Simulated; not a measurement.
## GaSe (GaSe-type monolayer): spin-orbit coupling beyond the local functionals

How far does spin-orbit coupling move the gap of GaSe (GaSe-type monolayer)?

Method: density functionals with and without spin-orbit coupling, plane waves, PAW.

**The experiments to reproduce.**

- Gap 3.5 ± 0.05 eV: quasiparticle gap, 1 tetralayer; STS; 77 K; monolayer (MBE grown on bilayer graphene, Se cap removed) on bilayer graphene/SiC(0001) (“Tunable Quasiparticle Band Gap in Few Layer GaSe/graphene Van der Waals Heterostructures”, 2017, arxiv:1707.01288).

- Gap 3.3 eV: optical gap from cathodoluminescence, 1 tetralayer; cathodoluminescence; monolayer (single tetralayer, quoted from earlier work) (quoted in “Tunable Quasiparticle Band Gap in Few Layer GaSe/graphene Van der Waals Heterostructures”, 2017, arxiv:1707.01288).

Most raw output is cut from this account.

## 1. The starting structure

The cell holds 4 atoms: 2 Ga and 2 Se. Its edges and angles: a = 3.817 Å, b = 3.817 Å, c = 32.634 Å, α = 90.0°, β = 90.0°, γ = 120.0°. Vacuum lies along c.

The structure was relaxed with PBE. The runs that relaxed it are not among those shown. The default PAW set here is soft_2. Its files were made with PBE. The Coulomb interaction is cut off across the vacuum.

## 2. HSE06, 6×6×1 mesh

This step: DFT, HSE06, plane waves, PAW.

input.yaml reads:

```yaml
crystal:
  lattice:
    - [3.8168664122, 0.0, 0.0]
    - [-1.9084332061, 3.3055032758, 0.0]
    - [0.0, 0.0, 32.6337119992]
  atoms:
    - { symbol: Ga, position: [0.3333333333, 0.6666666667, 0.3748946219] }
    - { symbol: Ga, position: [0.3333333333, 0.6666666667, 0.2992548589] }
    - { symbol: Se, position: [0.6666666667, 0.3333333333, 0.4107674101] }
    - { symbol: Se, position: [0.6666666667, 0.3333333333, 0.2633820707] }
  periodic: [true, true, false]
kpoints:
  mp_grid: { grid: [6, 6, 1] }
  band_path:
    path:
      - [0.0, 0.0, 0.0]
      - [0.5, 0.0, 0.0]
      - [0.3333333333, 0.3333333333, 0.0]
      - [0.0833333333, 0.0833333333, 0.0]
    npoints: 1
hamiltonian:
  xc: hse06
scf:
  occupations: { method: fixed }
  n_extra_bands: 5
output:
  eigenvalues: true
```

On the command line:

```sh
> dft run input.yaml --threads 2 --pin off --max-ram 92160MiB --backend cuda --events-out ev --progress --plain --runs-dir out --devices 1 --max-vram 13GiB  # rebuilt from the run's record
```

The job ended after 29 s (1 × NVIDIA H100 80GB HBM3 (shared by 6 runs) with 2 threads of AMD EPYC 7R13 (Zen 3), shared host; peak memory 1.9 GiB; 29 s of CPU time).

Numbers from this step:

- gap: 2.679 eV
- valence top at: k = (0.083, 0.083, 0.000)
- conduction bottom at: Γ
- least direct gap: 2.763 eV
- exact-exchange fraction: 0.25

The gap is indirect, with the least direct gap 0.08 eV higher.

## 3. HSE06+SOC, 6×6×1 mesh

Spin-orbit coupling can split or shift the edges; a non-collinear run measures by how much.

This step: DFT, HSE06 with spin-orbit coupling, plane waves, PAW.

Changes to input.yaml since step 2:

```diff
@@ -24,3 +24,6 @@
   occupations: { method: fixed }
-  n_extra_bands: 5
+  n_extra_bands: 10
+magnetization:
+  noncollinear: true
+  spin_orbit: true
 output:
```

It took 1.8 min on 1 × NVIDIA H100 80GB HBM3 (shared by 6 runs) with 2 threads; peak memory 2.8 GiB; 2.5 min of CPU time.

This step gave:

| Quantity | Value |
| --- | --- |
| gap | 2.655 eV |
| valence top at | k = (0.083, 0.083, 0.000) |
| conduction bottom at | Γ |
| least direct gap | 2.714 eV |
| exact-exchange fraction | 0.25 |

The gap stands −0.02 eV against HSE06.

## 4. Together

Times are wall times on 1 × NVIDIA H100 80GB HBM3 (shared by 6 runs) with 2 threads of AMD EPYC 7R13 (Zen 3), shared host, good to a factor of about two.

| level | gap (eV) | with coupling (eV) | change (eV) | time | with coupling |
| --- | --- | --- | --- | --- | --- |
| HSE06 | 2.68 | 2.66 | −0.02 | 29 s | 1.8 min |

## 5. Outcome

| Item | Value |
| --- | --- |
| HSE06 | 2.68 eV |
| HSE06+SOC | 2.66 eV |

What this shows: Spin-orbit coupling changes the gap by −0.02 eV and the least direct gap by −0.05 eV. Against experiment, by HSE06+SOC: the gap of 2.66 eV lies −0.84 eV from the measured 3.5 ± 0.05 eV (electronic, 77 K, on bilayer graphene/SiC(0001), 2017); the direct gap of 2.71 eV lies −0.59 eV from the measured 3.3 eV (exciton, quoted 2017). An exciton line or allowed optical edge lies below the quasiparticle gap by the binding energy; a forbidden edge can push the onset above it. The computed sheet is free-standing; a substrate or cover screens it further and lowers both gap and binding, while the exciton line moves little. The lattice is static and excitons are left out.

[Paths, hosts, dates, memory and timing lines, banners, echoed tables and standing remarks are left out of the program output.]

[Logs are printed without paths, hosts, clocks, repeated set-up lines and the standing remarks that a program may print on its own settings, such as how far it seeks lower states.]

[Runs of the session that timed out or met a known fault of the program may be left out.]

[Cells called generated may have been cut or substituted from an entry of the Crystallography Open Database or the Materials Project.]

[Hosts, paths, dates, database ids (printed as entryN), source tags and the programs' standing remarks are cut or masked in the printed files.]
